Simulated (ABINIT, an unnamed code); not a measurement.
# NaTaO3 (P4/mbm): G0W0 on several meshes in ABINIT, part 2 of 2

Wanted: mesh dependence and cost of G0W0 for NaTaO3 (P4/mbm).

ABINIT 10.8.3; LDA and many-body steps on it, plane waves. Known limits of the many-body steps: not at the basis limit; no spin-orbit coupling; coarse k mesh.

So far. Step 4 (2×2×4): The gap on the mesh goes from 2.26 eV to 3.98 eV, a correction of +1.72 eV. Step 5 (Empty states on the mesh, 2×2×2 mesh, 205 bands): On this mesh the gap is 2.260 eV.

### Step 7. 2×2×2

This step: G0W0 on LDA, plane waves, norm-conserving pseudopotentials.

Contents of run.abi:

```
acell 3*1.0 Angstrom
rprim 
  5.550300000000 0.000000000000 0.000000000000
  0.000000000000 5.550300000000 0.000000000000
  0.000000000000 0.000000000000 3.933500000000
ntypat 3
znucl 11 73 8
natom 10
typat 1 1 2 2 3 3 3 3 3 3
xred 
  0.000000000000 0.500000000000 0.500000000000
  0.500000000000 0.000000000000 0.500000000000
  0.000000000000 0.000000000000 0.000000000000
  0.500000000000 0.500000000000 0.000000000000
  0.000000000000 0.000000000000 0.500000000000
  0.500000000000 0.500000000000 0.500000000000
  0.274100000000 0.774100000000 0.000000000000
  0.225900000000 0.274100000000 0.000000000000
  0.725900000000 0.225900000000 0.000000000000
  0.774100000000 0.725900000000 0.000000000000
pp_dirpath "pseudos"
pseudos "Na.upf, Ta.upf, O.upf"
ecut 38
ngkpt 2 2 2
nshiftk 1
shiftk 0 0 0
kptopt 1
chksymbreak 0
istwfk *1
occopt 1
irdwfk 1
optdriver 4
nband 187
gwcalctyp 0
ecutsigx 38
symsigma 1
nkptgw 2
kptgw 
  0.0000000000 0.0000000000 0.5000000000
  0.0000000000 0.0000000000 0.0000000000
bdgw 
  39 43
  38 42
ecuteps 5.2
irdscr 1
ppmodel 1
indata_prefix "in"
outdata_prefix "out"
tmpdata_prefix "tmp"
```

Started as:

```bash
> OMP_NUM_THREADS=1 mpirun -n 4 abinit run.abi > log
```

Numbers of over 12 decimals in the logs are rounded to 6 here.

Output:

```text
.Version 10.8.3 of ABINIT. v10.8.2 released Aug 2026.

 Symmetries : space group P4/m b m (#127); Bravais tP (primitive tetrag.)
[... echo of the input left out ...]
== DATASET  1 ==================================================================
-   mpi_nproc: 4, omp_nthreads: 1 (-1 if OMP is not activated)

--- !DatasetInfo
iteration_state: {dtset: 1, }
dimensions: {natom: 10, nkpt: 6, mband: 187, nsppol: 1, nspinor: 1, nspden: 1, mpw: 9180, }
cutoff_energies: {ecut:  38.0, pawecutdg:  -1.0, }
electrons: {nelect:   8.00000000E+01, charge:   0.00000000E+00, occopt:   1.00000000E+00, tsmear:   1.00000000E-02, }

 SIGMA: Calculation of the GW corrections

 Based on a program developped by R.W. Godby, V. Olevano, G. Onida, and L. Reining.
 Incorporated in ABINIT by V. Olevano, G.-M. Rignanese, and M. Torrent.
.Using double precision arithmetic ; gwpc =  8

[... cell and pseudopotentials left out ...]
--------------------------------------------------------------------------------

 ==== K-mesh for the wavefunctions ====
 Number of points in the irreducible wedge :     6
[... list of points left out ...]
 Together with 16 symmetry operations and time-reversal symmetry
 yields     8 points in the full Brillouin Zone.

 ==== Q-mesh for screening function ====
 Number of points in the irreducible wedge :     6
[... list of points left out ...]
 Together with 16 symmetry operations and time-reversal symmetry
 yields     8 points in the full Brillouin Zone.

 vcoul_init : cutoff-mode = AUXILIARY_FUNCTION
 q-points for optical limit:   1
     1)      0.000010    0.000020    0.000030
 setmesh: FFT mesh size selected  =    60x   60x   45
          total number of points  =       162000

 Number of electrons calculated from density =   80.0000; Expected =   80.0000
[...]
number of omega for Sigma on real axis              0
 max omega for Sigma on real axis  [eV]           0.00
 zcut for avoiding poles [eV]                     0.10

 EPSILON^-1 parameters (SCR file):
 dimension of the eps^-1 matrix on file            479
 dimension of the eps^-1 matrix used               479
 number of plane-waves for wavefunctions          9125
 number of bands                                   187
 number of q-points in IBZ                           6
 number of frequencies                               2
 number of real frequencies                          1
 number of imag frequencies                          1

 matrix elements of self-energy operator (all in [eV])

 Perturbative Calculation

--- !SelfEnergy_ee
iteration_state: {dtset: 1, }
kpoint     : [   0.000,    0.000,    0.500, ]
spin       : 1
KS_gap     :    2.430
QP_gap     :    4.083
Delta_QP_KS:    1.653
data: !SigmaeeData |
     Band     E0 <VxcDFT>   SigX SigC(E0)      Z dSigC/dE  Sig(E)    E-E0       E
       39   4.009 -20.011 -24.751   4.777   0.779  -0.284 -19.982   0.029   4.038
       40   4.009 -20.011 -24.751   4.777   0.779  -0.284 -19.982   0.029   4.038
       41   6.439 -15.287  -9.178  -4.088   0.832  -0.202 -13.605   1.682   8.121
[...]
--- !SelfEnergy_ee
iteration_state: {dtset: 1, }
kpoint     : [   0.000,    0.000,    0.000, ]
spin       : 1
KS_gap     :    2.415
QP_gap     :    4.045
Delta_QP_KS:    1.630
data: !SigmaeeData |
     Band     E0 <VxcDFT>   SigX SigC(E0)      Z dSigC/dE  Sig(E)    E-E0       E
[...]
41   6.270 -15.099  -9.120  -4.007   0.831  -0.203 -13.460   1.639   7.909
       42   6.270 -15.099  -9.120  -4.007   0.831  -0.203 -13.460   1.639   7.909

== END DATASET(S) ==============================================================
================================================================================

 -outvars: echo values of variables after computation  --------
           etotal      0.0000000000E+00
            nband         187
             nkpt           6
          spgroup         127
 [... the other variables as echoed above ...]

 Calculation completed.
```

Numbers from this step:

```yaml
g0w0_gap_on_the_points_computed: 3.871 eV
starting_gap_on_the_mesh: 2.260 eV
k_of_the_valence_top: 0, 0, 0.5
k_of_the_conduction_bottom: 0, 0, 0
z_at_the_valence_top: 0.779
z_at_the_conduction_bottom: 0.831
least_direct_g0w0_gap_on_the_computed_points: 4.045 eV
```

Against G0W0 in ABINIT (2×2×4 mesh, 187 bands, screening to 141.5 eV, Godby-Needs plasmon pole), the gap moves by −0.108 eV.

### Step 8. Empty states on the mesh, 4×4×4 mesh, 205 bands

This step: DFT, LDA, plane waves, norm-conserving pseudopotentials.

run.abi: that of step 7 with these lines changed.

```diff
@@ -23,3 +23,3 @@
 ecut 38
-ngkpt 2 2 2
+ngkpt 4 4 4
 nshiftk 1
@@ -28,20 +28,10 @@
 chksymbreak 0
+iscf -2
+irdden 1
 istwfk *1
-occopt 1
-irdwfk 1
-optdriver 4
-nband 187
-gwcalctyp 0
-ecutsigx 38
-symsigma 1
-nkptgw 2
-kptgw 
-  0.0000000000 0.0000000000 0.5000000000
-  0.0000000000 0.0000000000 0.0000000000
-bdgw 
-  39 43
-  38 42
-ecuteps 5.2
-irdscr 1
-ppmodel 1
+nband 205
+nbdbuf 18
+tolwfr 1e-09
+nstep 60
+prtvol 0
 indata_prefix "in"
```

Output:

```text
.Version 10.8.3 of ABINIT. v10.8.2 released Aug 2026.

 Symmetries : space group P4/m b m (#127); Bravais tP (primitive tetrag.)
[... echo of the input left out ...]
== DATASET  1 ==================================================================
-   mpi_nproc: 4, omp_nthreads: 1 (-1 if OMP is not activated)

--- !DatasetInfo
iteration_state: {dtset: 1, }
dimensions: {natom: 10, nkpt: 18, mband: 205, nsppol: 1, nspinor: 1, nspden: 1, mpw: 9180, }
cutoff_energies: {ecut:  38.0, pawecutdg:  -1.0, }
[...]
2.25584    2.26157    2.28716    2.32138    2.33355    2.34143    2.34143    2.35743
   2.37647    2.37647    2.43347    2.47516    2.48086    2.48100    2.48707    2.52392
   2.52971    2.53057    2.53372    2.53815    2.54224
 prteigrs : prtvol=0 or 1, do not print more k-points.

== END DATASET(S) ==============================================================
================================================================================

 -outvars: echo values of variables after computation  --------
            nband         205
             nkpt          18
          spgroup         127
 [... the other variables as echoed above ...]

 Calculation completed.
```

Numbers from this step:

* gap: 2.260 eV
* k of the valence top: 0, 0, 0.5
* k of the conduction bottom: 0, 0, 0
* least direct gap: 2.415 eV
* k points computed: 18
* lowest point of the top converged band, above the valence top: 58.2272 eV

On this mesh the gap is 2.260 eV.

### Step 9. Screening, 4×4×4 mesh, 187 bands, screening to 141.5 eV

This step: RPA screening on LDA, plane waves, norm-conserving pseudopotentials.

run.abi: that of step 8 with these lines changed.

```diff
@@ -28,10 +28,11 @@
 chksymbreak 0
-iscf -2
-irdden 1
 istwfk *1
-nband 205
-nbdbuf 18
-tolwfr 1e-09
-nstep 60
-prtvol 0
+occopt 1
+irdwfk 1
+optdriver 3
+nband 187
+ecuteps 5.2
+inclvkb 2
+awtr 1
+symchi 1
 indata_prefix "in"
```

Output:

```text
.Version 10.8.3 of ABINIT. v10.8.2 released Aug 2026.

 Symmetries : space group P4/m b m (#127); Bravais tP (primitive tetrag.)
[... echo of the input left out ...]
== DATASET  1 ==================================================================
-   mpi_nproc: 4, omp_nthreads: 1 (-1 if OMP is not activated)

--- !DatasetInfo
iteration_state: {dtset: 1, }
dimensions: {natom: 10, nkpt: 18, mband: 187, nsppol: 1, nspinor: 1, nspden: 1, mpw: 9180, }
cutoff_energies: {ecut:  38.0, pawecutdg:  -1.0, }
[...]
--------------------------------------------------------------------------------
[... chi0 elements left out ...]
 For q-point:  0.000010 0.000020 0.000030
  dielectric constant =   5.2756
  dielectric constant without local fields =   5.5615

  Average fulfillment of the sum rule on Im[epsilon] for q-point    1 :     58.17  [%]
[... wings left out ...]
  q-point number  2        q = ( 0.250000, 0.000000, 0.000000) [r.l.u.]
--------------------------------------------------------------------------------
[... chi0 elements left out ...]
  Average fulfillment of the sum rule on Im[epsilon] for q-point    2 :     69.68  [%]

 [... 16 further q-points ...]
```

This step gave:

* ε∞ with local fields, on this mesh, along the program's q direction: 5.276
* the same without local fields: 5.561
* plasma frequency: 30.17 eV
* plane waves in the screening matrix: 479

### Step 10. 4×4×4

This step: G0W0 on LDA, plane waves, norm-conserving pseudopotentials.

run.abi: that of step 9 with these lines changed.

```diff
@@ -31,8 +31,17 @@
 irdwfk 1
-optdriver 3
+optdriver 4
 nband 187
+gwcalctyp 0
+ecutsigx 38
+symsigma 1
+nkptgw 2
+kptgw 
+  0.0000000000 0.0000000000 0.5000000000
+  0.0000000000 0.0000000000 0.0000000000
+bdgw 
+  39 43
+  38 42
 ecuteps 5.2
-inclvkb 2
-awtr 1
-symchi 1
+irdscr 1
+ppmodel 1
 indata_prefix "in"
```

Output:

```text
.Version 10.8.3 of ABINIT. v10.8.2 released Aug 2026.

 Symmetries : space group P4/m b m (#127); Bravais tP (primitive tetrag.)
[... echo of the input left out ...]
== DATASET  1 ==================================================================
-   mpi_nproc: 4, omp_nthreads: 1 (-1 if OMP is not activated)

--- !DatasetInfo
iteration_state: {dtset: 1, }
dimensions: {natom: 10, nkpt: 18, mband: 187, nsppol: 1, nspinor: 1, nspden: 1, mpw: 9180, }
cutoff_energies: {ecut:  38.0, pawecutdg:  -1.0, }
[...]
Band     E0 <VxcDFT>   SigX SigC(E0)      Z dSigC/dE  Sig(E)    E-E0       E
[...]
41   6.270 -15.126  -9.380  -3.905   0.829  -0.206 -13.599   1.527   7.797
       42   6.270 -15.126  -9.380  -3.905   0.829  -0.206 -13.599   1.527   7.797

== END DATASET(S) ==============================================================
================================================================================

 -outvars: echo values of variables after computation  --------
           etotal      0.0000000000E+00
            nband         187
             nkpt          18
          spgroup         127
 [... the other variables as echoed above ...]

 Calculation completed.
```

This step gave:

```
G0W0 gap on the points computed              : 4.002 eV
starting gap on the mesh                     : 2.260 eV
k of the valence top                         : 0, 0, 0.5
k of the conduction bottom                   : 0, 0, 0
least direct G0W0 gap on the computed points : 4.175 eV
```

Against G0W0 in ABINIT (2×2×4 mesh, 187 bands, screening to 141.5 eV, Godby-Needs plasmon pole), the gap moves by +0.023 eV.

### Step 11. The runs together

| run | mesh | bands | screening cutoff (eV) | DFT gap (eV) | gap on the mesh (eV) | direct (eV) | ε∞ used |
| --- | --- | --- | --- | --- | --- | --- | --- |
| 2×2×4 | 2×2×4 | 187 | 141.5 | 2.260 | 3.979 | 4.199 | 5.65 |
| 2×2×2 | 2×2×2 | 187 | 141.5 | 2.260 | 3.871 | 4.045 | 6.93 |
| 4×4×4 | 4×4×4 | 187 | 141.5 | 2.260 | 4.002 | 4.175 | 5.28 |

### Step 12. Summary of results

```
2×2×4        : 3.979 eV
2×2×2        : 3.871 eV
4×4×4        : 4.002 eV
known limits : not at the basis limit; no spin-orbit coupling; coarse k mesh
```

What this shows: 2×2×2: −0.108 eV against 2×2×4. 4×4×4: +0.023 eV against 2×2×4. Bands and cutoff are finite, so the gap is not at the basis limit. The miss can reach some tenths of an eV and take either sign; the mesh is an error of its own. In the G0W0 runs levels were corrected at 2 k points alone, so a gap called «on the mesh» is the least over those, and an edge elsewhere would be missed. The 2×2×4 mesh is coarse for this cell, which bears on the long-range parts of exchange and screening. The many-body steps are scalar-relativistic: spin-orbit coupling is not in them.

[Paths, hosts, dates, memory and timing lines, banners, echoed tables and standing remarks are left out of the program output.]

[Logs are printed without paths, hosts, clocks, repeated set-up lines and the standing remarks that a program may print on its own settings, such as how far it seeks lower states.]

[Runs of the session that timed out or met a known fault of the program may be left out.]

[Hosts, paths, dates, database ids (printed as entryN), source tags and the programs' standing remarks are cut or masked in the printed files.]

[G0W0 gaps are taken among the corrected bands and points alone; a level outside them can change the order at an edge.]

[Where the unnamed code stands beside ABINIT at settings called matched, ABINIT's density can come from a denser mesh and the files from another edition; pairs whose starting gaps differed by over 0.03 eV were left out, so agreement reads better than it is.]
